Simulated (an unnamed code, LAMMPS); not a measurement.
# Settings and their price: liquid Au at 1773 K (130 atoms)

Density of this cell: 16.9 g/cm³. The cell holds 130 atoms: 130 Au. Cell: a = 13.598 Å, b = 13.598 Å, c = 13.598 Å, α = 90.0°, β = 90.0°, γ = 90.0°. 130 atoms (130 Au) placed at random at 16.9 g/cm³, melted at 2273 K for 20 ps at fixed volume with the EAM universal-3 functions (Foiles, Baskes and Daw, Phys. Rev. B 33, 7983 (1986)). Snapshot at the end of a hold of 20 ps at 1773 K and fixed volume.

Geometry: as built.

Reference run: Kohn-Sham DFT, PBE, PAW (set soft_2), plane waves (unnamed code), cutoff 420 eV, Γ point, cold smearing of 0.15 eV.

* r.m.s. force component: 2.501 eV/Å
* pressure: 17.78 GPa
* spacing of highest filled and lowest empty level: 0.0392 eV
* SCF cycles: 10
* time: 1.8 min on 16 threads of AMD EPYC 7R43, shared host

**Question.** The same geometry is run again with each of these changes. How far do the results move, and how long does each run take?
- functional RPBE
- own harder PAW set (617 eV)
- spin polarised
- functional revPBE
- support functions low
- k-mesh 2×2×2

Each row is set against the plane-wave reference (Kohn-Sham DFT, PBE, PAW (set soft_2), plane waves; r.m.s. force component 2.50 eV/Å). Energies are set beside the reference only for runs with its functional, potentials and electron count. Times are for 16 threads of AMD EPYC 7R43, shared host. The reference's time includes grids, which some other runs skip.

```
                        run  Δ force, r.m.s. (meV/Å)  share of r.m.s. force (%)  Δ energy (meV/atom)  Δ pressure (GPa)  cycles     time  host memory (GiB)
                  reference                        -                          -                    -                 -      10  1.8 min                7.9
            functional RPBE                     51.3                       2.05                    -              3.60      10  2.3 min                7.9
own harder PAW set (617 eV)                     8.20                      0.328                    -             0.101      11    6 min                 13
           spin polarised §                    0.006                     2.0e-4                    0                 0      16  3.9 min                 13
          functional revPBE                     36.6                       1.46                    -              2.58      10  2.4 min                8.0
      support functions low                     2.00                       0.08                -1.91            0.0156      18  6.5 min                7.9
               k-mesh 2×2×2                     72.0                       2.88                -3.61            0.0253       8   14 min                 23
```

§ No starting moments were typed, so this run doesn't test for magnetism.

Among the changes of functional, dispersion, potentials or spin set against this reference that can be judged, functional RPBE moves the forces most, by 51 meV/Å r.m.s. (2.1 %). Left aside, for changing more than the model or being in doubt: spin polarised (0.006 meV/Å). Among numerical settings the force difference runs from 2.0 meV/Å (support functions low) to 72 meV/Å (k-mesh 2×2×2). The tighter setting k-mesh 2×2×2 moves forces by 2.9 %, so the reference isn't converged in that respect. At 130 atoms the run with support functions low takes roughly 3.5 times the time of plane waves (whose run also made extra analyses, so the like-for-like ratio is larger), in 18 SCF cycles against 10. Differences between support functions and plane waves include what basis error the plane-wave run still has. 

[Logs are printed without paths, hosts, clocks, repeated set-up lines and the standing remarks that a program may print on its own settings, such as how far it seeks lower states.]

[Hosts, paths, dates, database ids (printed as entryN), source tags and the programs' standing remarks are cut or masked in the printed files.]
